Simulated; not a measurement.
**EuMg: which magnetic order is lowest**

Does EuMg prefer parallel or opposed moments?

Program: an electronic-structure code. Level of theory: PBEsol with U = 6 eV on Eu f; plane-wave spin-polarised DFT, collinear, default PAW files, self-consistent single point. Results are calculated unless marked as measured.

This is a report of a sequence of runs, with most program output left out.

**1. Set-up**

Symmetry: Pmma, No. 51, orthorhombic system. The conventional cell has a = 5.851 Å, b = 4.105 Å, c = 5.853 Å, α = 90.00°, β = 90.00°, γ = 90.00°. Nearest to Eu lie 8 Mg at 3.55 to 3.60 Å. Mg has 8 Eu at 3.55 to 3.60 Å nearest. Farther neighbours are not listed.

**2. Start 1: ferro ++**

The first start has every moment pointing the same way.

Input file input.yaml:

```yaml
crystal:
  lattice:
    - [5.850505, 0.0, 0.0]
    - [0.0, 4.105278, 0.0]
    - [0.0, 0.0, 5.853265]
  atoms:
    - { symbol: Eu, position: [0.75, 0.0, 0.26791], spin: 7.0 }
    - { symbol: Eu, position: [0.25, 0.0, 0.73209], spin: 7.0 }
    - { symbol: Mg, position: [0.75, 0.5, 0.77389] }
    - { symbol: Mg, position: [0.25, 0.5, 0.22611] }
magnetization:
  spin_polarized: true
kpoints:
  mp_grid: { grid: [8, 10, 8] }
hamiltonian:
  xc: pbesol
  hubbard:
    sites: [{ species: Eu, l: f, u_eff: 6.0 }]
    projectors: ortho-atomic
scf:
  occupations: { method: fermi_dirac, width: 0.1 }
  lower_state_search: "off"
checkpoint:
  write: ground.run
  compress: false
  write_wavefunctions: false
  write_every: 100000
output:
  write_density: true
  write_potential: true
  elf: true
  volumetric_format: npy
```

The run is started by

```bash
$ dft run input.yaml --threads 4 --pin off --max-ram 8192MiB --backend cpu --events-out ev --progress --plain --runs-dir out
```

The job ended after 67 s (4 threads of Arm Neoverse V1, shared host; peak memory 1.5 GiB).

Site moment by atom:

```
atom  site moment (μB)
 Eu1              7.03
 Eu2              7.03
 Mg3              0.05
 Mg4              0.05
```

The run ends ferromagnetic, with moments up to 7.03 μB.

Spin density in the bc plane at fractional x = 0.250, with atoms of Eu and Mg within 0.2 Å of it.

Values in e/Å³, 19 rows by 14 columns, each cell a mean:
```
 0  0  0  0  0  0  0  0  0  0  0  0  0  0
 0  0  0  0  0  0  0  0  0  0  0  0  0  0
 1  1  0  0  0  0  0  0  0  0  0  0  0  1
 6  4  1  0  0  0  0  0  0  0  0  0  1  4
14  8  1  0  0  0  0  0  0  0  0  0  3 10
11  6  1  0  0  0  0  0  0  0  0  0  2  8
 3  2  0  0  0  0  0  0  0  0  0  0  1  2
 0  0  0  0  0  0  0  0  0  0  0  0  0  0
 0  0  0  0  0  0  0  0  0  0  0  0  0  0
 0  0  0  0  0  0  0  0  0  0  0  0  0  0
 0  0  0  0  0  0  0  0  0  0  0  0  0  0
 0  0  0  0  0  0  0  0  0  0  0  0  0  0
 0  0  0  0  0  0  0  0  0  0  0  0  0  0
 0  0  0  0  0  0  0  0  0  0  0  0  0  0
 0  0  0  0  0  0  0  0  0  0  0  0  0  0
 0  0  0  0  0  0  0  0  0  0  0  0  0  0
 0  0  0  0  0  0  0  0  0  0  0  0  0  0
 0  0  0  0  0  0  0  0  0  0  0  0  0  0
 0  0  0  0  0  0  0  0  0  0  0  0  0  0
```
Columns run along b (4.1 Å), rows up along c (5.9 Å). Atoms in or near the plane, at fractional coordinates: Eu at (0.00, 0.73), Mg at (0.50, 0.23).

Valence density in the bc plane at fractional x = 0.250, with atoms of Eu and Mg within 0.2 Å of it. It is the smooth field of the valence electrons, not physical close to the nuclei.

Ten steps, logarithmic in the rise over the least value, from '0' (0 e/Å³) to '9' (25 e/Å³), each cell a mean:
```
10000000000000
22100000000012
54310000000245
76430000001357
87531000002468
87531000001367
66420000001356
43210000000123
11100000000011
00000000000000
00000000000000
00000000000000
00000145310000
00001488730000
00001599840000
00000378630000
00000133200000
00000000000000
00000000000000
```
Columns run along b (4.1 Å), rows up along c (5.9 Å). Atoms in or near the plane, at fractional coordinates: Eu at (0.00, 0.73), Mg at (0.50, 0.23).

ELF in the bc plane at fractional x = 0.250, with atoms of Eu and Mg within 0.2 Å of it. It is the smooth field of the valence electrons, not physical close to the nuclei.

Values, 19 rows by 14 columns, each cell a mean:
```
0.19 0.16 0.11 0.11 0.21 0.36 0.50 0.53 0.46 0.32 0.16 0.11 0.13 0.17
0.55 0.49 0.30 0.15 0.11 0.19 0.36 0.40 0.30 0.16 0.11 0.18 0.38 0.51
0.77 0.76 0.63 0.37 0.11 0.09 0.19 0.24 0.15 0.09 0.18 0.45 0.70 0.76
0.54 0.70 0.76 0.57 0.19 0.08 0.11 0.15 0.09 0.08 0.32 0.64 0.77 0.65
0.08 0.45 0.78 0.66 0.24 0.08 0.08 0.11 0.07 0.09 0.41 0.71 0.72 0.31
0.25 0.56 0.77 0.63 0.22 0.07 0.09 0.12 0.07 0.09 0.38 0.69 0.75 0.46
0.71 0.76 0.72 0.50 0.15 0.08 0.14 0.18 0.10 0.08 0.27 0.58 0.76 0.75
0.71 0.67 0.48 0.25 0.10 0.13 0.26 0.32 0.21 0.11 0.13 0.30 0.58 0.68
0.37 0.32 0.19 0.12 0.14 0.26 0.44 0.48 0.38 0.23 0.12 0.13 0.24 0.34
0.11 0.10 0.11 0.17 0.32 0.46 0.55 0.57 0.53 0.43 0.25 0.15 0.10 0.10
0.17 0.20 0.29 0.39 0.47 0.41 0.32 0.29 0.35 0.44 0.45 0.37 0.24 0.19
0.40 0.43 0.51 0.52 0.31 0.13 0.08 0.08 0.08 0.16 0.42 0.53 0.48 0.42
0.58 0.60 0.60 0.41 0.09 0.13 0.31 0.35 0.25 0.10 0.18 0.48 0.62 0.59
0.63 0.65 0.59 0.27 0.09 0.31 0.39 0.35 0.40 0.24 0.09 0.38 0.64 0.64
0.63 0.65 0.56 0.22 0.11 0.37 0.32 0.24 0.39 0.31 0.08 0.32 0.64 0.65
0.59 0.61 0.57 0.28 0.08 0.28 0.40 0.37 0.39 0.21 0.10 0.38 0.61 0.61
0.48 0.52 0.55 0.41 0.11 0.10 0.24 0.28 0.18 0.08 0.21 0.47 0.54 0.50
0.26 0.29 0.39 0.44 0.33 0.18 0.10 0.09 0.12 0.21 0.40 0.44 0.35 0.28
0.10 0.12 0.18 0.27 0.41 0.43 0.38 0.36 0.40 0.43 0.36 0.25 0.14 0.11
```
Columns run along b (4.1 Å), rows up along c (5.9 Å). Atoms in or near the plane, at fractional coordinates: Eu at (0.00, 0.73), Mg at (0.50, 0.23).

**3. Order 2, typed as antiferro +−**

Now an order with opposed moments, at the same cutoff and smearing.

input.yaml, the sections that differ from step 2:

```yaml
crystal:
  lattice:
    - [5.850505, 0.0, 0.0]
    - [0.0, 4.105278, 0.0]
    - [0.0, 0.0, 5.853265]
  atoms:
    - { symbol: Eu, position: [0.75, 0.0, 0.26791], spin: 7.0 }
    - { symbol: Eu, position: [0.25, 0.0, 0.73209], spin: -7.0 }
    - { symbol: Mg, position: [0.75, 0.5, 0.77389] }
    - { symbol: Mg, position: [0.25, 0.5, 0.22611] }
# magnetization, kpoints, hamiltonian, scf, checkpoint: as in step 2
# output: removed
```

Wall time 87 s (4 threads); peak memory 1.6 GiB.

Site moment by atom:

```
atom  site moment (μB)
 Eu1              7.06
 Eu2             -7.06
 Mg3              0.00
 Mg4              0.00
```

The run ends antiferromagnetic, with moments up to 7.06 μB, 6.51 meV an atom below the first run in free energy.

**4. Run 3 (antiferro q=(1/2,0,0) +−+−)**

Wavevectors q are in fractions of the reciprocal vectors of the first cell as typed.

This order needs a doubled cell of 8 atoms.

input.yaml, the sections that differ from step 3:

```yaml
crystal:
  lattice:
    - [11.70101, 0.0, 0.0]
    - [0.0, 4.105278, 0.0]
    - [0.0, 0.0, 5.853265]
  atoms:
    - { symbol: Eu, position: [0.375, 0.0, 0.26791], spin: 7.0 }
    - { symbol: Eu, position: [0.875, 0.0, 0.26791], spin: -7.0 }
    - { symbol: Eu, position: [0.125, 0.0, 0.73209], spin: 7.0 }
    - { symbol: Eu, position: [0.625, 0.0, 0.73209], spin: -7.0 }
    - { symbol: Mg, position: [0.375, 0.5, 0.77389] }
    - { symbol: Mg, position: [0.875, 0.5, 0.77389] }
    - { symbol: Mg, position: [0.125, 0.5, 0.22611] }
    - { symbol: Mg, position: [0.625, 0.5, 0.22611] }
kpoints:
  mp_grid: { grid: [4, 10, 8] }
# magnetization, hamiltonian, scf, checkpoint: as in step 3
```

Wall time 1.7 min (4 threads); peak memory 3.6 GiB; 6.7 min of CPU time.

Site moment by atom:

```
atom  site moment (μB)
 Eu1              7.03
 Eu2             -7.03
 Eu3              7.03
 Eu4             -7.03
 Mg5              0.03
 Mg6             -0.03
 Mg7              0.03
 Mg8             -0.03
```

The run ends antiferromagnetic, with moments up to 7.03 μB, 0.827 meV an atom below the first run in free energy.

**5. Start 4: antiferro q=(0,1/2,1/2) +−+−**

A self-consistent run from these starting moments shows which magnetic state they lead to.

This order needs a doubled cell of 8 atoms.

This run holds the same structure in another cell (a 11.701 → 5.851 Å, b 4.105 → 8.211 Å, c 5.853 → 7.149 Å, α 90.0 → 55.0°).

input.yaml, the sections that differ from step 4:

```yaml
crystal:
  lattice:
    - [5.850505, 0.0, 0.0]
    - [0.0, 8.210556, 0.0]
    - [0.0, 4.105278, 5.853265]
  atoms:
    - { symbol: Eu, position: [0.75, 0.866045, 0.26791], spin: 7.0 }
    - { symbol: Eu, position: [0.75, 0.366045, 0.26791], spin: -7.0 }
    - { symbol: Eu, position: [0.25, 0.633955, 0.73209], spin: 7.0 }
    - { symbol: Eu, position: [0.25, 0.133955, 0.73209], spin: -7.0 }
    - { symbol: Mg, position: [0.75, 0.863055, 0.77389] }
    - { symbol: Mg, position: [0.75, 0.363055, 0.77389] }
    - { symbol: Mg, position: [0.25, 0.136945, 0.22611] }
    - { symbol: Mg, position: [0.25, 0.636945, 0.22611] }
kpoints:
  mp_grid: { grid: [7, 7, 7] }
# magnetization, hamiltonian, scf, checkpoint: as in step 4
```

Elapsed: 55 s, on 4 threads; peak memory 2.4 GiB; 3.6 min of CPU time.

The run ends antiferromagnetic, with moments up to 7.04 μB, 2.18 meV an atom below the first run in free energy.

**6. Start 5: antiferro q=(0,1/2,1/2) +−−+**

The cell is doubled to 8 atoms to hold this order.

input.yaml: that of step 5 with these lines changed.

```diff
@@ -8,4 +8,4 @@
     - { symbol: Eu, position: [0.75, 0.366045, 0.26791], spin: -7.0 }
-    - { symbol: Eu, position: [0.25, 0.633955, 0.73209], spin: 7.0 }
-    - { symbol: Eu, position: [0.25, 0.133955, 0.73209], spin: -7.0 }
+    - { symbol: Eu, position: [0.25, 0.633955, 0.73209], spin: -7.0 }
+    - { symbol: Eu, position: [0.25, 0.133955, 0.73209], spin: 7.0 }
     - { symbol: Mg, position: [0.75, 0.863055, 0.77389] }
```

It took 54 s on 4 threads; peak memory 2.4 GiB; 3.5 min of CPU time.

The run ends antiferromagnetic, with moments up to 7.02 μB, 0.580 meV an atom above the first run in free energy.

**7. Energies of the orders**

Lowest of the starts tried; no proof of the ground state. Ranking, by row:

```
                 typed order        final state  order kept  energy over the lowest (meV an atom)  energy (meV a magnetic atom)  largest moment (μB)  net moment (μB a cell)  atoms
                antiferro +-  antiferromagnetic         yes                                     0                             0                7.056                       0      4
antiferro q=(0,1/2,1/2) +-+-  antiferromagnetic         yes                                 4.335                         8.671                7.039                       0      8
  antiferro q=(1/2,0,0) +-+-  antiferromagnetic         yes                                 5.688                         11.38                7.033                       0      8
                    ferro ++      ferromagnetic         yes                                 6.514                         13.03                7.034                   14.68      4
antiferro q=(0,1/2,1/2) +--+  antiferromagnetic         yes                                 7.094                         14.19                7.023                       0      8
```

**8. Against a Heisenberg model**

Couplings from a run on the lowest state (constrained moments), for some of the shells:

```
 pair  distance (Å)  mean J (meV)  range within the shell (meV)
Eu–Eu          3.99         0.345                             0
Eu–Eu          4.11      -0.00804                             0
Eu–Eu          4.29        -0.574                             0
Eu–Eu          5.73        -0.505                             0
Eu–Eu          5.85        -0.437                         0.020
Eu–Eu          5.94        -0.335                             0
Eu–Eu          7.15         0.714                         0.017
Eu–Eu          8.21         0.235                             0
Eu–Eu          8.28         0.225                             0
Eu–Eu         10.06       -0.0925                             0
Eu–Eu         10.08       -0.0884                             0
```

With E = −Σ J e·e over ordered pairs, summed pair by pair out to 11.66 Å, the orders cost (meV a magnetic atom):

```
                 typed order  self-consistent  from the couplings
                antiferro +-              0.0                 0.0
antiferro q=(0,1/2,1/2) +-+-              8.7                 7.7
  antiferro q=(1/2,0,0) +-+-             11.4                10.0
                    ferro ++             13.0                10.6
antiferro q=(0,1/2,1/2) +--+             14.2                13.2
```

**9. Results**

| Quantity | Value |
| --- | --- |
| lowest state found | antiferromagnetic (typed antiferro +−) |
| largest site moment in that state | 7.06 μB |
| net moment a cell in that state | 0 μB |
| next state | antiferromagnetic, 8.67 meV a magnetic atom higher |

What this shows: Of the runs that finished, the antiferromagnetic state from the start «antiferro +−» lies lowest, with moments up to 7.06 μB, 8.7 meV a magnetic atom below the next, another antiferromagnetic state. The moments on Eu change by no more than 1 % between the orders, so they keep their size. The couplings rank the orders as the self-consistent runs do; the largest miss is 2.38 meV, on an order at 13.0 meV.

**Limits.** The k meshes of the cells are not all equivalent, which blurs small differences. Only free energies at a smearing of 0.1 eV are compared; with states at the Fermi level the differences shift at zero width. Only the starts of this study were tried, which is no proof of the ground state: further patterns and wavevectors are not in the ranking. The cell is a computed entry of a database, at its computed volume; whether it is the phase that this substance takes at low temperature was not checked, so the results belong to this structure alone. The program's own search for lower states was off in the run that this rests on. The 4f shell is half filled, so it carries no orbital moment to first order.

[Logs and program files are shortened in this print: banners, set-up blocks, solver, clock and traceback lines can be left out without a mark of their own.]

[Logs are printed without paths, hosts, clocks, repeated set-up lines and the standing remarks that a program may print on its own settings, such as how far it seeks lower states.]

[Hosts, paths, dates, database ids (printed as entryN), source tags and the programs' standing remarks are cut or masked in the printed files.]

[Where a cell is said to come from a database of computed structures, the database is the Materials Project.]
